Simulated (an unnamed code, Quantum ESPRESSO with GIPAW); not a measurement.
# Shieldings and field gradients in CSO

The task is to compute NMR shifts of CSO site by site and to simulate its spectra.

Calculated with Quantum ESPRESSO with GIPAW 8.0dev (patched build); DFT, PBEsol, plane-wave PAW (pslibrary 1.0.0 recipes), scalar-relativistic, GIPAW; a patched development version of the program.

### 1. The structure

The structure is monoclinic, space group Cm (No. 8). Conventional cell: a = 5.201 Å, b = 7.256 Å, c = 4.245 Å, α = 90.00°, β = 102.67°, γ = 90.00°. S has 1 C at 1.56 Å nearest. Nearest to O lie 1 C at 1.18 Å. Nearest to C lie 1 O at 1.18 Å and 1 S at 1.56 Å. Farther neighbours and most contacts between anions are not listed.

The cell is a computed entry of the Materials Project; it need not be the form that is stable at ambient conditions.

### 2. Ground state

The shielding is a linear response of the occupied states, which this run provides. It is converged far beyond what an energy needs, since the response uses the wavefunctions themselves. No empty states are asked for: the response is solved without them. The mesh has a spacing of 0.38 Å⁻¹ at most. The PAW files were made with ld1.x from the pslibrary 1.0.0 recipes, with GIPAW reconstruction switched on.

The input, scf.in:

```
&control
  calculation = 'scf'
  prefix = 'x'
  outdir = './tmp/'
  pseudo_dir = './'
/
&system
  ibrav = 0
  nat = 3
  ntyp = 3
  ecutwfc = 55
  ecutrho = 330
  nbnd = 8
/
&electrons
  conv_thr = 1.0d-10
  mixing_beta = 0.7
  electron_maxstep = 100
/
ATOMIC_SPECIES
  S 32.060 S.pbesol-n-kjpaw_psl.1.0.0-gipaw.UPF
  O 15.999 O.pbesol-n-kjpaw_psl.1.0.0-gipaw.UPF
  C 12.011 C.pbesol-n-kjpaw_psl.1.0.0-gipaw.UPF
CELL_PARAMETERS angstrom
  2.60071600 -3.62786100 0.00000000
  2.60071600 3.62786100 0.00000000
  -0.93099000 0.00000000 4.14162300
ATOMIC_POSITIONS crystal
  S 0.31168200 0.31168200 0.99850500
  O 0.78374200 0.78374200 0.43642900
  C 0.58038700 0.58038700 0.24834500
K_POINTS automatic
  4 4 4 0 0 0
```

Started as:

```bash
$ mpirun -np 4 pw.x -nk 4 -in scf.in > scf.out
```

Output:

```text
using ibrav=0 with symmetry is DISCOURAGED, use correct ibrav instead

     bravais-lattice index     =            0
     lattice parameter (alat)  =       8.4353  a.u.
     unit-cell volume          =     527.4007 (a.u.)^3
     number of atoms/cell      =            3
     number of atomic types    =            3
     number of electrons       =        16.00
     number of Kohn-Sham states=            8
     kinetic-energy cutoff     =      55.0000  Ry
     charge density cutoff     =     330.0000  Ry
     scf convergence threshold =      1.0E-10
     mixing beta               =       0.7000
     number of iterations used =            8  plain     mixing
     Exchange-correlation= SLA-PW-PSX-PSC
                           (   1   4  10   8   0   0   0)
[...]
S                 6.00    32.06000     S ( 1.00)
     O                 6.00    15.99900     O ( 1.00)
     C                 4.00    12.01100     C ( 1.00)

      2 Sym. Ops. (no inversion) found
[...]
number of k points=    24
[...]
Dense  grid:    53395 G-vectors     FFT dimensions: (  50,  50,  48)

     Smooth grid:    29019 G-vectors     FFT dimensions: (  40,  40,  40)

     Check: negative core charge=   -0.000005

     Initial potential from superposition of free atoms

     starting charge      15.9999, renormalised to      16.0000
     Starting wfcs are   12 randomized atomic wfcs

     Self-consistent Calculation

     iteration #  1     ecut=    55.00 Ry     beta= 0.70
     Davidson diagonalization with overlap
     ethr =  1.00E-02,  avg # of iterations =  2.0

     total energy              =    -124.02958443 Ry
     estimated scf accuracy    <       0.26454643 Ry

     iteration #  2     ecut=    55.00 Ry     beta= 0.70
     Davidson diagonalization with overlap
     ethr =  1.65E-03,  avg # of iterations =  7.0

     total energy              =    -124.15248950 Ry
     estimated scf accuracy    <       0.56323170 Ry

     iteration #  3     ecut=    55.00 Ry     beta= 0.70
     Davidson diagonalization with overlap
     ethr =  1.65E-03,  avg # of iterations =  2.0

     total energy              =    -124.03775417 Ry
     estimated scf accuracy    <       0.19215599 Ry

[...]
total energy              =    -124.22185453 Ry
[...]
iteration # 56     ecut=    55.00 Ry     beta= 0.70
     Davidson diagonalization with overlap
     ethr =  1.62E-12,  avg # of iterations =  1.8

     total energy              =    -124.22185453 Ry
     estimated scf accuracy    <          4.8E-10 Ry

     iteration # 57     ecut=    55.00 Ry     beta= 0.70
     Davidson diagonalization with overlap
     ethr =  1.62E-12,  avg # of iterations =  4.5

     End of self-consistent calculation
     [one-electron energies left out]

!    total energy              =    -124.22185453 Ry
     total all-electron energy =     -1023.002063 Ry
     estimated scf accuracy    <          3.0E-11 Ry

     The total energy is the sum of the following terms:
     one-electron contribution =     -43.19781372 Ry
     hartree contribution      =      26.83161283 Ry
     xc contribution           =     -16.66182491 Ry
     ewald contribution        =     -31.22827131 Ry
     one-center paw contrib.   =     -59.96555743 Ry

     convergence has been achieved in  57 iterations
[...]
JOB DONE.
```

It converged in 57 cycles to an estimated accuracy of 3e-11 Ry, on 24 irreducible k-points.

### 3. GIPAW: job nmr

The job finds the current that a weak uniform field induces (applied as a long wave, q_gipaw) and the field that this current makes at each nucleus. On atoms with p or d valence electrons much of the paramagnetic part arises close to the nucleus, where the PAW partial waves rebuild the true states. pawproj makes the reconstruction use the PAW data sets' own projectors.

The input, nmr.in:

```
&inputgipaw
  job = 'nmr'
  prefix = 'x'
  tmp_dir = './tmp/'
  restart_mode = 'from_scratch'
  verbosity = 'low'
  q_gipaw = 0.01
  spline_ps = .true.
  conv_threshold = 1.0d-11
  use_nmr_macroscopic_shape = .false.
  pawproj(1) = .true.
  pawproj(2) = .true.
  pawproj(3) = .true.
/
```

Started as:

```bash
$ mpirun -np 4 gipaw.x -in nmr.in > nmr.out
```

Output:

```text
[banner, memory and clock lines left out]
[a note of our patched build left out]

     Parallelizing q-star over 1 images

     IMPORTANT: XC functional enforced from input :
     Exchange-correlation= PBESOL
                           (   1   4  10   8   0   0   0)
     Any further DFT definition will be discarded
     Please, verify this is what you really want

     Check: negative core charge=   -0.000005
[...]
alpha_pv=     42.1332 eV

     spline_ps is .false., expect some extrapolation errors

     q-space interpolation up to    66.00 Rydberg

     GIPAW job: nmr
     NMR macroscopic correction: no
[...]
Computing the magnetic susceptibility     isolve=0    ethr=  0.1000E-10
     Starting from scratch
     k-point #    1 of    24      pool #  1
[...]
End of magnetic susceptibility calculation

     f-sum rule (1st term):
           -15.9949          0.0000         -0.0144
             0.0000        -15.9792          0.0000
            -0.0145          0.0000        -15.9914

     f-sum rule (2nd term):
            -0.2889          0.0000          0.0142
             0.0000         -0.3045          0.0000
             0.0142          0.0000         -0.2921

     f-sum rule (should be   -16.2832):
           -16.2838          0.0000         -0.0001
             0.0000        -16.2837          0.0000
            -0.0002          0.0000        -16.2836

[... susceptibilities left out ...]
     Contributions to the NMR chemical shifts: -------------------------------

     Macroscopic shape contribution in ppm:                    0.00
             0.0000          0.0000          0.0000
             0.0000          0.0000          0.0000
             0.0000          0.0000          0.0000

     Core contribution in ppm:

     Atom  1  S   pos: (  0.154936  0.000000  0.926447)  core sigma:         978.84
     Atom  2  O   pos: (  0.822238  0.000000  0.404934)  core sigma:         270.50
     Atom  3  C   pos: (  0.624505  0.000000  0.230423)  core sigma:         199.99

     Bare contribution in ppm:

     Atom  1  S   pos: (  0.154936  0.000000  0.926447)  bare sigma:          50.87
[...]
Atom  2  O   pos: (  0.822238  0.000000  0.404934)  bare sigma:          13.12
[...]
Atom  3  C   pos: (  0.624505  0.000000  0.230423)  bare sigma:         -67.90
[...]
Diamagnetic contribution in ppm:

     Atom  1  S   pos: (  0.154936  0.000000  0.926447)  dia sigma:          -5.59
[...]
Atom  2  O   pos: (  0.822238  0.000000  0.404934)  dia sigma:          17.10
[...]
Atom  3  C   pos: (  0.624505  0.000000  0.230423)  dia sigma:           4.50
[...]
Paramagnetic contribution in ppm:

     Atom  1  S   pos: (  0.154936  0.000000  0.926447)  para sigma:        -414.98
[...]
Atom  2  O   pos: (  0.822238  0.000000  0.404934)  para sigma:         -30.20
[...]
Atom  3  C   pos: (  0.624505  0.000000  0.230423)  para sigma:         -99.12
[...]
Paramagnetic US occ-occ contribution in ppm:

     Atom  1  S   pos: (  0.154936  0.000000  0.926447)  para_oo sigma:          -6.09
[...]
Atom  2  O   pos: (  0.822238  0.000000  0.404934)  para_oo sigma:          -3.15
[...]
Atom  3  C   pos: (  0.624505  0.000000  0.230423)  para_oo sigma:          -1.09
[...]
Paramagnetic US L_R Q_R contribution in ppm:

     Atom  1  S   pos: (  0.154936  0.000000  0.926447)  para_lq sigma:         119.48
[...]
Atom  2  O   pos: (  0.822238  0.000000  0.404934)  para_lq sigma:        -214.67
[...]
Atom  3  C   pos: (  0.624505  0.000000  0.230423)  para_lq sigma:         -26.12
[...]
Total NMR chemical shifts in ppm: ---------------------------------------
     (adopting the Simpson convention for anisotropy and asymmetry)-----------

     Atom  1  S   pos: (  0.154936  0.000000  0.926447)  Total sigma:         722.53
           826.1173          0.0000        226.1058
            -0.0000        565.8828          0.0000
           224.7316          0.0000        775.5774

     S       1    anisotropy:    457.73    eta:    0.0267
[...]
Atom  2  O   pos: (  0.822238  0.000000  0.404934)  Total sigma:          52.70
           168.4641         -0.0000        249.2536
             0.0000       -116.9852          0.0000
           249.7770         -0.0000        106.6085

     O       2    anisotropy:    504.40    eta:    0.0092
[...]
Atom  3  C   pos: (  0.624505  0.000000  0.230423)  Total sigma:          10.25
            99.5734          0.0000        195.3708
             0.0000       -120.9873         -0.0000
           195.6560         -0.0000         52.1666

     C       3    anisotropy:    393.85    eta:    0.0003
[...]
```

The f-sum rule is met to 6.0e-4 of 16.3 (0.004 %). Converged shieldings require that this miss be small, but a small miss does not prove them.

From the symmetric part of each tensor, with principal values σ11 ≤ σ22 ≤ σ33: σ_iso is their mean, the span is σ33 − σ11 and the skew 3(σ_iso − σ22)/span. (gipaw.x prints an anisotropy in another convention.)

| site | atom no. | atoms in cell | σ_iso (ppm) | span (ppm) | skew |
| --- | --- | --- | --- | --- | --- |
| S | 1 | 1 | 722.5 | 461.8 | 0.96 |
| O | 2 | 1 | 52.7 | 505.9 | 0.99 |
| C | 3 | 1 | 10.3 | 393.9 | 1.00 |

The macroscopic shape term is switched off. For a spherical sample the valence susceptibility of this run would add about 6 ppm to every site, a rough estimate, since the susceptibility converges slowly and lacks part of the PAW terms. Differences within the crystal don't depend on it, but shieldings of different compounds can't be compared to better than a few ppm without it.

In this run the largest span is that of O (site symmetry m), with principal values -117.0, -113.9 and 389.0 ppm. On S the most shielded direction lies along its short bond to C: a field along the bond can't mix the bonding orbital with those across it, so the paramagnetic term is smallest there. On O the most shielded direction lies along its short bond to C: a field along the bond can't mix the bonding orbital with those across it, so the paramagnetic term is smallest there.

How the isotropic values are made up (ppm). The core part is that of the free atom's core; bare is the current of the smooth valence states; the last two are what the PAW spheres add to the diamagnetic and the paramagnetic current:

| site | core | bare | reconstruction, dia | reconstruction, para |
| --- | --- | --- | --- | --- |
| S | 978.8 | 50.9 | -5.6 | -301.6 |
| O | 270.5 | 13.1 | 17.1 | -248.0 |
| C | 200.0 | -67.9 | 4.5 | -126.3 |

### 4. Field gradients

17O and 33S have a quadrupole moment, which couples to the field gradient and broadens the lines. The gradient is a property of the ground-state density and needs no response; it is taken from a second code that counts the whole PAW charge. C_Q = eQV_zz/h, with Q = -0.02558 barn for 17O, -0.0694 barn for 33S.

This step: DFT, PBEsol, plane-wave PAW, default files (PAW set soft_2), scalar-relativistic, field gradients (unnamed code), on the same atoms.

The gradients were asked for in a first single point on this cell, whose log ends:

```text
[... set-up, SCF cycles and energies left out ...]
--- PAW observables at the nuclei: V_zz in 10²¹ V/m², potentials from the cell's mean, atoms counted from 1 ---
  atom   1  S  V_zz =   +15.666394   η = 0.0026   by run symmetry: allowed   C_q = -26.2895 MHz
  atom   2  O  V_zz =    +3.795899   η = 0.0112   by run symmetry: allowed   C_q = -2.3478 MHz
  atom   3  C  V_zz =    -3.272977   η = 0.0101   by run symmetry: allowed
--- Band table (eV; the first three rows and the last of 24) ---
  k-point 0: bands = ["-22.9149", "-15.2456", "-8.3690", "-6.0848", "-6.0169", "-5.8773", "-2.0971", "-1.9841", "3.0282", "3.0432", "3.6662", "6.4952"]
  k-point 1: bands = ["-22.9101", "-15.2401", "-8.1853", "-6.2956", "-6.0746", "-6.0210", "-2.2690", "-1.9624", "3.1541", "3.3171", "4.5912", "6.5050"]
  k-point 2: bands = ["-22.9051", "-15.2345", "-7.9284", "-6.6675", "-6.1314", "-6.0642", "-2.4248", "-1.9400", "3.2688", "3.7056", "5.9758", "6.5327"]
  k-point 23: bands = ["-22.8975", "-15.1872", "-7.9696", "-6.5245", "-6.3290", "-6.2495", "-2.4461", "-2.3712", "3.6675", "3.8261", "5.8159", "7.1517"]

[the lines on potentials at the nuclei are left out]
```

Wall time 0.47 s (4 threads of AMD EPYC 9R45, shared host); peak memory 0.52 GiB.

gipaw.x (job efg) gives them too; on PAW files it lacks the augmentation charge of neighbouring atoms. V_zz in 10²¹ V/m²:

| site | unnamed code | gipaw.x | η_Q, first | η_Q, second |
| --- | --- | --- | --- | --- |
| S | 15.666 | 15.406 | 0.00 | 0.00 |
| O | 3.796 | 3.279 | 0.01 | 0.02 |
| C | -3.273 | -4.954 | 0.01 | 0.01 |

Among gradients over 0.05 the ratio is farthest from one on C, by 51 %; the first column is used below.

The coupling of 33S on S (spin 3/2, C_Q -26.29 MHz) is strong: ν_Q = 3C_Q/[2I(2I−1)] reaches 43 % of the Zeeman splitting at 9.4 T. Second-order theory fails there; such lines are recorded static at high field, or by NQR.

### 5. Sites, surroundings and shifts

A shielding is counted from the bare nucleus and a shift from a reference compound, with the opposite sign. Here the reference is a mean over several measured solids, with the slope held at one.

Shifts follow from reference lines fitted to measured solids with this functional and these files. 13C: δ = (162.2 − σ), zero at TMS, fitted to 6 measured values, from C, KHCO3, Li2CO3, MgCO3, Na2CO3 and SiC, with a scatter of 0.77 ppm r.m.s., on σ without the shape term. Kinds of site that fitted badly were split off after the misses were seen, so the scatter is that of the points kept.

Covalently bonded atoms count as neighbours within 1.18 times the sum of their radii. Otherwise a cation's neighbours lie within 1.2 times its shortest bond (1.3 for large cations, each anion's radius taken off where they differ), and an anion's are the cations that count it.

| site | atom no. | atoms in cell | surroundings | bonds (Å) | δ_iso (ppm) | C_Q (MHz) | η_Q |
| --- | --- | --- | --- | --- | --- | --- | --- |
| S | 1 | 1 | bound to C | 1.558 | - | -26.3 | 0.00 |
| O | 2 | 1 | bound to C | 1.177 | - | -2.35 | 0.01 |
| C | 3 | 1 | COS | 1.18 to 1.56 | 152.0 | - | - |

Simulated spectrum: 13C MAS at 15 kHz, 11.7 T (125.3 MHz), lines broadened by 1.5 ppm; rigid lattice, with dipolar and J couplings left out. Its lines over 1.5 % of the strongest:

| δ (ppm) | area |
| --- | --- |
| 391.4 | 0.05 |
| 271.7 | 0.53 |
| 152.0 | 1.00 |
| 32.3 | 0.26 |
| -87.5 | 0.15 |
| -207.2 | 0.02 |

Spinning sidebands lie 119.7 ppm apart.

(Part 1 of 2 ends here.)

[Banner, clock, file and message-heading lines were taken out of the pw.x and gipaw.x logs.]

[Logs are printed without paths, hosts, clocks, repeated set-up lines and the standing remarks that a program may print on its own settings, such as how far it seeks lower states.]

[Hosts, paths, dates, database ids (printed as entryN), source tags and the programs' standing remarks are cut or masked in the printed files.]

[Where no reference line passes its bar on scatter, no shift is given, so a measured shift of this compound may stand uncompared.]
